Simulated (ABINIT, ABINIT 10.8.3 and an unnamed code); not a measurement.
# Do two plane-wave codes agree on HgO (P3_221)?

At matched settings, how closely do two programs agree for HgO (P3_221)?

Program: ABINIT 10.8.3 and the unnamed code. Level of theory: PBEsol and many-body steps on it, plane waves. Results are calculated unless marked as measured.

## (1) The structure

It takes space group P3_221 (No. 154, trigonal). Conventional cell: a = 3.747 Å, b = 3.747 Å, c = 8.899 Å, α = 90.00°, β = 90.00°, γ = 120.00°. Nearest to Hg lie 2 O at 2.07 Å. Nearest to O lie 2 Hg at 2.07 Å. Farther neighbours and most contacts between anions are not listed.

The cell and positions are those that the Materials Project relaxed with its own functionals (PBE, PBE+U or r2SCAN), kept fixed. Spin-orbit coupling is left out unless a step names it.

## (2) Empty states on the mesh, 3×3×2 mesh, 398 bands

This step: ABINIT 10.8.3; DFT, PBEsol, plane waves, norm-conserving pseudopotentials.

The sums over transitions need many empty states on a uniform mesh; this step solves for them.

File run.abi:

```
acell 3*1.0 Angstrom
rprim 
  3.747305833896 0.000000000026 0.000000000000
  -1.873652916970 3.245262047891 0.000000000000
  0.000000000000 0.000000000000 8.899035000000
ntypat 2
znucl 80 8
natom 6
typat 1 1 1 2 2 2
xred 
  0.765327000000 0.765327000000 -0.000000000000
  0.234673000000 0.000000000000 0.666666666667
  0.000000000000 0.234673000000 0.333333333333
  0.444925000000 0.444925000000 0.500000000000
  0.555075000000 0.000000000000 0.166666666667
  0.000000000000 0.555075000000 0.833333333333
pp_dirpath "pseudos"
pseudos "Hg.upf, O.upf"
ecut 36
ngkpt 3 3 2
nshiftk 1
shiftk 0 0 0
kptopt 1
chksymbreak 0
iscf -2
irdden 1
istwfk *1
nband 398
nbdbuf 36
tolwfr 1e-09
nstep 60
prtvol 0
indata_prefix "in"
outdata_prefix "out"
tmpdata_prefix "tmp"
```

On the command line:

```sh
> OMP_NUM_THREADS=1 mpirun -n 6 abinit run.abi > log
```

Numbers of over 12 decimals in the logs are rounded to 6 here.

What it wrote:

```text
.Version 10.8.3 of ABINIT. v10.8.2 released Aug 2026.

 Symmetries : space group P3_2 2 1 (#154); Bravais hP (primitive hexag.)
[... echo of the input left out ...]
== DATASET  1 ==================================================================
-   mpi_nproc: 6, omp_nthreads: 1 (-1 if OMP is not activated)

--- !DatasetInfo
iteration_state: {dtset: 1, }
dimensions: {natom: 6, nkpt: 6, mband: 398, nsppol: 1, nspinor: 1, nspden: 1, mpw: 7581, }
cutoff_energies: {ecut:  36.0, pawecutdg:  -1.0, }
[...]
4.42570    4.43723    4.44461    4.44461    4.45514    4.45514    4.48572    4.48576
   4.48722    4.48832    4.51289    4.51317    4.52581    4.52885    4.52983    4.53283
   4.53801    4.53851    4.56760    4.57571    4.58204    4.58852
 prteigrs : prtvol=0 or 1, do not print more k-points.

== END DATASET(S) ==============================================================
================================================================================

 -outvars: echo values of variables after computation  --------
            nband         398
             nkpt           6
          spgroup         154
 [... the other variables as echoed above ...]

 Calculation completed.
```

Numbers from this step:

```
gap                                                           : 1.315 eV
k of the valence top                                          : 0, 0, 0.5
k of the conduction bottom                                    : 0, 0, 0
least direct gap                                              : 1.321 eV
k points computed                                             : 6
lowest point of the top converged band, above the valence top : 112.1841 eV
```

On this mesh the gap is 1.315 eV.

The density comes from a self-consistent run that is not shown.

## (3) Screening, 3×3×2 mesh, 170 bands, screening to 141.5 eV

The RPA dielectric matrix is built and inverted for each q.

This step: RPA screening on PBEsol, plane waves, norm-conserving pseudopotentials.

Edit run.abi of step 2 so:

```diff
@@ -24,10 +24,11 @@
 chksymbreak 0
-iscf -2
-irdden 1
 istwfk *1
-nband 398
-nbdbuf 36
-tolwfr 1e-09
-nstep 60
-prtvol 0
+occopt 1
+irdwfk 1
+optdriver 3
+nband 170
+ecuteps 5.2
+inclvkb 2
+awtr 1
+symchi 1
 indata_prefix "in"
```

On the command line:

```sh
> OMP_NUM_THREADS=1 mpirun -n 8 abinit run.abi > log
```

What it wrote:

```text
.Version 10.8.3 of ABINIT. v10.8.2 released Aug 2026.

 Symmetries : space group P3_2 2 1 (#154); Bravais hP (primitive hexag.)
[... echo of the input left out ...]
== DATASET  1 ==================================================================
-   mpi_nproc: 8, omp_nthreads: 1 (-1 if OMP is not activated)

--- !DatasetInfo
iteration_state: {dtset: 1, }
dimensions: {natom: 6, nkpt: 6, mband: 170, nsppol: 1, nspinor: 1, nspden: 1, mpw: 7581, }
cutoff_energies: {ecut:  36.0, pawecutdg:  -1.0, }
electrons: {nelect:   7.80000000E+01, charge:   0.00000000E+00, occopt:   1.00000000E+00, tsmear:   1.00000000E-02, }

 SCREENING: Calculation of the susceptibility and dielectric matrices

 Based on a program developped by R.W. Godby, V. Olevano, G. Onida, and L. Reining.
 Incorporated in ABINIT by V. Olevano, G.-M. Rignanese, and M. Torrent.
.Using double precision arithmetic ; gwpc =  8

[... cell and pseudopotentials left out ...]
--------------------------------------------------------------------------------

 ==== K-mesh for the wavefunctions ====
 Number of points in the irreducible wedge :     6
[... list of points left out ...]
 Together with  6 symmetry operations and time-reversal symmetry
 yields    18 points in the full Brillouin Zone.

 ==== Q-mesh for the screening function ====
 Number of points in the irreducible wedge :     6
[... list of points left out ...]
 Together with  6 symmetry operations and time-reversal symmetry
 yields    18 points in the full Brillouin Zone.

 setmesh: FFT mesh size selected  =    25x   25x   72
          total number of points  =        45000

 vcoul_init : cutoff-mode = AUXILIARY_FUNCTION
 q-points for optical limit:   1
     1)      0.000010    0.000020    0.000030

- screening: taking advantage of time-reversal symmetry
- Maximum band index for partially occupied states nbvw = 39
- Remaining bands to be divided among processors   nbcw = 131
- Number of bands treated by each node ~16

 Number of electrons calculated from density =   78.0000; Expected =   78.0000
 average of density, n =  0.106804
 r_s =    1.3075
 omega_plasma =   31.5245 [eV]

 calculating chi0 at frequencies [eV] :
  1    0.000000E+00    0.000000E+00
  2    0.000000E+00    3.152453E+01

--------------------------------------------------------------------------------
  q-point number  1        q = ( 0.000000, 0.000000, 0.000000) [r.l.u.]
--------------------------------------------------------------------------------
[... chi0 elements left out ...]
 For q-point:  0.000010 0.000020 0.000030
  dielectric constant =   5.2130
  dielectric constant without local fields =   6.2951

  Average fulfillment of the sum rule on Im[epsilon] for q-point    1 :     65.98  [%]
[... wings left out ...]
  q-point number  2        q = ( 0.333333, 0.000000, 0.000000) [r.l.u.]
--------------------------------------------------------------------------------
[... chi0 elements left out ...]
  Average fulfillment of the sum rule on Im[epsilon] for q-point    2 :     67.03  [%]

 [... 4 further q-points ...]
```

Numbers from this step:

```
ε∞ with local fields, on this mesh, along the program's q direction : 5.213
the same without local fields                                       : 6.295
plasma frequency                                                    : 31.52 eV
plane waves in the screening matrix                                 : 425
```

Local fields lower ε∞ by 17 %. On a Γ-centred mesh this coarse the value itself is usually too large, while a short band sum pulls it down.

## (4) ABINIT, norm-conserving, Godby-Needs plasmon pole

The self-energy is evaluated for the states that the input lists, and the levels follow from it, in one-shot runs by the linearised quasiparticle equation.

This step: G0W0 on PBEsol, plane waves, norm-conserving pseudopotentials.

Edit run.abi of step 3 so:

```diff
@@ -27,8 +27,17 @@
 irdwfk 1
-optdriver 3
+optdriver 4
 nband 170
+gwcalctyp 0
+ecutsigx 36
+symsigma 1
+nkptgw 2
+kptgw 
+  0.0000000000 0.0000000000 0.5000000000
+  0.0000000000 0.0000000000 0.0000000000
+bdgw 
+  38 41
+  38 42
 ecuteps 5.2
-inclvkb 2
-awtr 1
-symchi 1
+irdscr 1
+ppmodel 1
 indata_prefix "in"
```

What it wrote:

```text
.Version 10.8.3 of ABINIT. v10.8.2 released Aug 2026.

 Symmetries : space group P3_2 2 1 (#154); Bravais hP (primitive hexag.)
[... echo of the input left out ...]
== DATASET  1 ==================================================================
-   mpi_nproc: 8, omp_nthreads: 1 (-1 if OMP is not activated)

--- !DatasetInfo
iteration_state: {dtset: 1, }
dimensions: {natom: 6, nkpt: 6, mband: 170, nsppol: 1, nspinor: 1, nspden: 1, mpw: 7581, }
cutoff_energies: {ecut:  36.0, pawecutdg:  -1.0, }
electrons: {nelect:   7.80000000E+01, charge:   0.00000000E+00, occopt:   1.00000000E+00, tsmear:   1.00000000E-02, }

 SIGMA: Calculation of the GW corrections

 Based on a program developped by R.W. Godby, V. Olevano, G. Onida, and L. Reining.
 Incorporated in ABINIT by V. Olevano, G.-M. Rignanese, and M. Torrent.
.Using double precision arithmetic ; gwpc =  8

[... cell and pseudopotentials left out ...]
--------------------------------------------------------------------------------

 ==== K-mesh for the wavefunctions ====
 Number of points in the irreducible wedge :     6
[... list of points left out ...]
 Together with  6 symmetry operations and time-reversal symmetry
 yields    18 points in the full Brillouin Zone.

 ==== Q-mesh for screening function ====
 Number of points in the irreducible wedge :     6
[... list of points left out ...]
 Together with  6 symmetry operations and time-reversal symmetry
 yields    18 points in the full Brillouin Zone.

 vcoul_init : cutoff-mode = AUXILIARY_FUNCTION
 q-points for optical limit:   1
     1)      0.000010    0.000020    0.000030
 setmesh: FFT mesh size selected  =    36x   36x   96
          total number of points  =       124416

 Number of electrons calculated from density =   78.0000; Expected =   78.0000
 average of density, n =  0.106804
 r_s =    1.3075
 omega_plasma =   31.5245 [eV]

 === KS Band Gaps ===
  >>>> For spin  1
   Minimum direct gap =   1.3208 [eV], located at k-point      :   0.0000  0.0000  0.0000
   Fundamental gap    =   1.3155 [eV], Top of valence bands at :   0.0000  0.0000  0.5000
                                       Bottom of conduction at :   0.0000  0.0000  0.0000
 SIGMA fundamental parameters:
 PLASMON POLE MODEL  1
 number of plane-waves for SigmaX                 7581
 number of plane-waves for SigmaC and W            425
 number of plane-waves for wavefunctions          7581
 number of bands                                   170
 number of independent spin polarizations            1
 number of spinorial components                      1
 number of k-points in IBZ                           6
 number of q-points in IBZ                           6
 number of symmetry operations                       6
 number of k-points in BZ                           18
 number of q-points in BZ                           18
 number of frequencies for dSigma/dE                 9
 frequency step for dSigma/dE [eV]                0.25
 number of omega for Sigma on real axis              0
 max omega for Sigma on real axis  [eV]           0.00
 zcut for avoiding poles [eV]                     0.10

 EPSILON^-1 parameters (SCR file):
 dimension of the eps^-1 matrix on file            425
 dimension of the eps^-1 matrix used               425
 number of plane-waves for wavefunctions          7581
 number of bands                                   170
 number of q-points in IBZ                           6
 number of frequencies                               2
 number of real frequencies                          1
 number of imag frequencies                          1

 matrix elements of self-energy operator (all in [eV])

 Perturbative Calculation

--- !SelfEnergy_ee
iteration_state: {dtset: 1, }
kpoint     : [   0.000,    0.000,    0.500, ]
spin       : 1
KS_gap     :    1.973
QP_gap     :    3.108
Delta_QP_KS:    1.135
data: !SigmaeeData |
     Band     E0 <VxcDFT>   SigX SigC(E0)      Z dSigC/dE  Sig(E)    E-E0       E
       38   4.492 -20.062 -24.867   4.977   0.769  -0.300 -19.930   0.132   4.624
       39   4.492 -20.062 -24.867   4.977   0.769  -0.300 -19.930   0.132   4.624
       40   6.464 -19.221 -16.081  -1.562   0.803  -0.245 -17.954   1.268   7.732
       41   6.464 -19.221 -16.081  -1.562   0.803  -0.245 -17.954   1.268   7.732

--- !SelfEnergy_ee
iteration_state: {dtset: 1, }
kpoint     : [   0.000,    0.000,    0.000, ]
spin       : 1
KS_gap     :    1.321
QP_gap     :    2.365
Delta_QP_KS:    1.044
data: !SigmaeeData |
     Band     E0 <VxcDFT>   SigX SigC(E0)      Z dSigC/dE  Sig(E)    E-E0       E
       38   4.486 -20.395 -25.203   5.008   0.769  -0.300 -20.241   0.154   4.641
       39   4.486 -20.395 -25.203   5.008   0.769  -0.300 -20.241   0.154   4.641
       40   5.807 -20.268 -18.069  -0.698   0.798  -0.253 -19.069   1.199   7.006
       41   7.910 -16.671 -12.563  -2.607   0.812  -0.231 -15.452   1.219   9.129
       42   7.910 -16.671 -12.563  -2.607   0.812  -0.231 -15.452   1.219   9.129

== END DATASET(S) ==============================================================
================================================================================

 -outvars: echo values of variables after computation  --------
           etotal      0.0000000000E+00
            nband         170
             nkpt           6
          spgroup         154
 [... the other variables as echoed above ...]

 Calculation completed.
```

Numbers from this step:

| Quantity | Value |
| --- | --- |
| G0W0 gap on the points computed | 2.365 eV |
| starting gap on the mesh | 1.315 eV |
| k of the valence top | 0, 0, 0 |
| k of the conduction bottom | 0, 0, 0 |
| Z at the valence top | 0.769 |
| Z at the conduction bottom | 0.798 |
| least direct G0W0 gap on the computed points | 2.365 eV |

The gap on the mesh goes from 1.32 eV to 2.37 eV, a correction of +1.05 eV.

## (5) the unnamed code, norm-conserving, Godby-Needs plasmon pole

This step: unnamed code; G0W0 on PBEsol, plane waves, norm-conserving pseudopotentials.

G0W0 replaces the xc potential by the self-energy, built once from these orbitals. Only a window of levels is corrected, while the sums run over the empty bands that the input names.

File input.yaml:

```yaml
crystal:
  lattice:
    - [3.7473058339, 0.0, 0.0]
    - [-1.873652917, 3.2452620479, 0.0]
    - [0.0, 0.0, 8.899035]
  atoms:
    - { symbol: Hg, position: [0.765327, 0.765327, 0.0] }
    - { symbol: Hg, position: [0.234673, 0.0, 0.6666666667] }
    - { symbol: Hg, position: [0.0, 0.234673, 0.3333333333] }
    - { symbol: O, position: [0.444925, 0.444925, 0.5] }
    - { symbol: O, position: [0.555075, 0.0, 0.1666666667] }
    - { symbol: O, position: [0.0, 0.555075, 0.8333333333] }
kpoints:
  mp_grid: { grid: [3, 3, 2] }
hamiltonian:
  xc: pbesol
  pseudopotentials: { kind: nc, accuracy: standard }
scf:
  occupations: { method: fixed }
gw:
  n_empty_bands: 131
  ecut_chi: 141.5
  qp_bands: [v2, c2]
  qp_kpoints: [[0.0, 0.0, 0.5], [0.0, 0.0, 0.0]]
  screening: { model: godby_needs }
  pair_densities: pseudo
  plasmon_pole_fit_frequency: 31.5245
basis:
  ecutwfc: 979.61
```

On the command line:

```sh
> dft run input.yaml --threads 8 --pin off --max-ram 14745MiB --backend cpu --events-out ev --progress --plain --runs-dir out
```

What it wrote:

```text
Warning: basis.ecutwfc = 979.61 eV is below the records' recommended 1142.878222 eV, and the density's cutoff is lower with it unless basis.ecutrho_ratio is high enough to keep the records' density cutoff: compare with a run at a higher cutoff
Engine: dft, x86_64-unknown-linux-gnu
Pseudopotentials: kind: nc
Pseudopotential: Hg, nc, valence charge 20, recommended cutoff 897.975746 eV (normal), Hg.nc.paw (PseudoDojo's, or run here from an input of PseudoDojo's; its table is named by hamiltonian.pseudopotentials.accuracy)
Pseudopotential: O, nc, valence charge 6, recommended cutoff 1142.878222 eV (normal), O.nc.paw (PseudoDojo's, or run here from an input of PseudoDojo's; its table is named by hamiltonian.pseudopotentials.accuracy)
Functional definition: PBEsol
  exchange = pbesol_x
  correlation = pbesol_c
Crystal: 6 atoms, lattice volume = 108.221 Å³
Basis set: ecut = 979.61 eV, 7581 PW (Γ)
Bands: 47, of which v1, the nominal top of the filled ones, is band 39 counted from 1 (38 counted from 0)
Symmetry: 6 space group operations
Space group: P3221 (ITA 154), of the structure as read, at distance tolerance 4.8e-5 Å
k-points: 6 of 18 (time reversal used)
Non-local potential: Hg, projectors of the file, l = 0: 2, l = 1: 2, l = 2: 2, l = 3: 1
Non-local potential: O, projectors of the file, l = 0: 2, l = 1: 2, l = 2: 1
Initial density: superposition of atomic densities (chi_scale 0.1, normalization cell, long waves kept (reshape's long-wave potential 0.00 eV rms))
Initial wavefunctions: pseudopotential atomic-orbital guess
Functional: x = pbesol(κ = 0.804, μ = 0.123457), c = pbesol(β = 0.046)
SCF iter   1: F=—  HF=-14938.353293 eV  |F-HF|=—  |Δ(HF+E_count)|=         —  Δρ=7.89e-2  dr2=3.54e0  ethr=3.10e-3  ⟨swp⟩=5.0  Hψ=1006  notcnv=0  defer=33
preconditioner: auto → Resta (q_TF=auto, 2.583 Å⁻¹)  ε∞=6.2  [insulator: Δε(μ)=1.358 eV  Ē_g=11.517 eV  n_scr=36 (ndim 8)  ℏωp=26.2 eV  f_vac=0.020  ε∞_Penn≈6.2]
SCF iter   2: F=—  HF=-14937.457913 eV  |F-HF|=—  |Δ(HF+E_count)|=   8.95e-1  Δρ=2.87e-2  dr2=3.51e-1  ethr=3.10e-3  ⟨swp⟩=3.0  Hψ=516  notcnv=0  defer=33
SCF iter   3: F=—  HF=-14937.367644 eV  |F-HF|=—  |Δ(HF+E_count)|=   9.03e-2  Δρ=1.36e-2  dr2=7.25e-2  ethr=4.50e-4  ⟨swp⟩=2.0  Hψ=483  notcnv=0  defer=34
SCF iter   4: F=—  HF=-14937.351823 eV  |F-HF|=—  |Δ(HF+E_count)|=   1.58e-2  Δρ=1.80e-3  dr2=3.13e-3  ethr=9.30e-5  ⟨swp⟩=3.8  Hψ=538  notcnv=0  defer=34
SCF iter   5: F=—  HF=-14937.352369 eV  |F-HF|=—  |Δ(HF+E_count)|=   5.46e-4  Δρ=5.19e-4  dr2=2.33e-4  ethr=4.02e-6  ⟨swp⟩=2.5  Hψ=483  notcnv=0  defer=34
SCF iter   6: F=—  HF=-14937.352534 eV  |F-HF|=—  |Δ(HF+E_count)|=   1.65e-4  Δρ=1.01e-4  dr2=7.99e-6  ethr=2.99e-7  ⟨swp⟩=2.0  Hψ=420  notcnv=0  defer=34
SCF iter   7: F=—  HF=-14937.352545 eV  |F-HF|=—  |Δ(HF+E_count)|=   1.08e-5  Δρ=2.23e-5  dr2=4.78e-7  ethr=1.02e-8  ⟨swp⟩=2.0  Hψ=417  notcnv=0  defer=33
SCF iter   8: F=-14937.352546 eV  HF=-14937.352546 eV  |F-HF|=1.32e-8  |Δ(HF+E_count)|=   6.03e-7  Δρ=4.61e-6  dr2=2.14e-8  ethr=1.28e-10  ⟨swp⟩=12.7  Hψ=1446  notcnv=0
SCF 1 converged in 8 iterations: F = -14937.352546 eV  dr2 = 2.14e-8
NSCF: frozen V_eff on 6 k-points
G₀W₀ screening: q 1/6
[... further progress lines ...]
NSCF: frozen V_eff on 1 k-points
NSCF: frozen V_eff on 1 k-points
SCF converged after 8 iterations
Free energy (F): -14937.352546 eV
Harris-Foulkes:  -14937.352546 eV  (|F-HF|=1.32e-8)
Internal energy: -14937.352546 eV  (E = F + TS)
E sigma→0 (E₀):  -14937.352546 eV
Fermi energy:    8.610773 eV
--- Per-component energies (eV) ---
  E_band       = -1408.215240
  E_kinetic    = 4763.582220
  E_local      = -12272.680146  (includes V_loc(G=0)·N_el)
  E_nonlocal   = 289.739286
  E_hartree    = 3915.463134
  E_xc         = -2568.135988
  E_vxc        = -2019.775573  (∫ρ·V_xc dr)
  E_ewald      = -9065.321051
  E_smearing   = -0.000000  (= −TS)
  E_closure    = 0.000000  (closes the sum)
  Σ components = -14937.352546   (vs F -14937.352546, Δ=0.00e0)
--- Band table (eV; the first three rows and the last of 6) ---
  k-point 0: bands = [... 35 lower, 7.2125, 8.3961, 8.6045, 8.6045, 9.9201, 12.0222, 12.0222, 15.4863, ... 4 higher]
  k-point 1: bands = [... 35 lower, 7.3718, 8.3276, 8.6108, 8.6108, 10.5772, 10.5772, 12.7372, 14.1021, ... 4 higher]
  k-point 2: bands = [... 35 lower, 7.1933, 7.9791, 8.3306, 8.4766, 11.0992, 12.5232, 12.8970, 14.4149, ... 4 higher]
  k-point 5: bands = [... 35 lower, 7.0120, 7.5758, 7.5758, 8.4753, 12.7918, 12.7918, 13.3373, 14.2170, ... 4 higher]
--- G₀W₀: ω_p = 31.5245 eV, 18 q-points, 131 empty bands' worth ---
  eigenvalues of the whole cell's RPA ε∞ on this k-mesh (on a slab, of 1 + 4πα/V) = 4.9695, 4.9695, 6.7829; static W/v taken at q = 0 is 0.192864
  GN-PPA: 1209940/3056149 pairs with Re ω̃² < 0 across q-mesh
  bands read: the sum over 170 bands ends inside a degenerate multiplet in 2 slots, whose members it reads at an even weight; the widest, k=1: bands 170 to 171 (counted from 1) at 1/2 each
    ik  band        ε_KS         Σx   Σc(E_QP)       V_xc       Z   E_QP_lin       E_QP  E_QP is
     0    38      8.6045   -25.7755     5.2645   -20.3880  0.7638     8.4814     8.4816  root
     0    39      8.6045   -25.7755     5.2645   -20.3880  0.7638     8.4814     8.4816  root
     0    40      9.9201   -18.0689    -1.1955   -20.2641  0.7906    10.9218    10.9198  root
     0    41     12.0222   -12.5605    -3.0865   -16.6658  0.8049    13.0452    13.0410  root
     1    38      8.6108   -25.4424     5.2406   -20.0575  0.7644     8.4664     8.4665  root
     1    39      8.6108   -25.4424     5.2406   -20.0575  0.7644     8.4664     8.4665  root
     1    40     10.5772   -16.0814    -2.0706   -19.2182  0.7958    11.6469    11.6435  root
     1    41     10.5772   -16.0814    -2.0706   -19.2182  0.7958    11.6469    11.6435  root
```

Run time: 15 s. Hardware: 8 threads; peak memory 2.1 GiB; 1.8 min of CPU time.

Numbers from this step:

* G0W0 gap on the points computed: 2.438 eV
* starting gap on the mesh: 1.309 eV
* Z at the valence top: 0.7638
* Z at the conduction bottom: 0.7906
* k of the valence top: 0, 0, 0
* k of the conduction bottom: 0, 0, 0
* gap by the linearised equation: 2.440 eV

Against G0W0 in ABINIT (3×3×2 mesh, 170 bands, screening to 141.5 eV, Godby-Needs plasmon pole), the gap moves by +0.073 eV.

[end of part 1 of 2]

[Paths, hosts, dates, memory and timing lines, banners, echoed tables and standing remarks are left out of the program output.]

[Logs are printed without paths, hosts, clocks, repeated set-up lines and the standing remarks that a program may print on its own settings, such as how far it seeks lower states.]

[Runs of the session that timed out or met a known fault of the program may be left out.]

[Hosts, paths, dates, database ids (printed as entryN), source tags and the programs' standing remarks are cut or masked in the printed files.]

[G0W0 gaps are taken among the corrected bands and points alone; a level outside them can change the order at an edge.]

[Where the unnamed code stands beside ABINIT at settings called matched, ABINIT's density can come from a denser mesh and the files from another edition; pairs whose starting gaps differed by over 0.03 eV were left out, so agreement reads better than it is.]
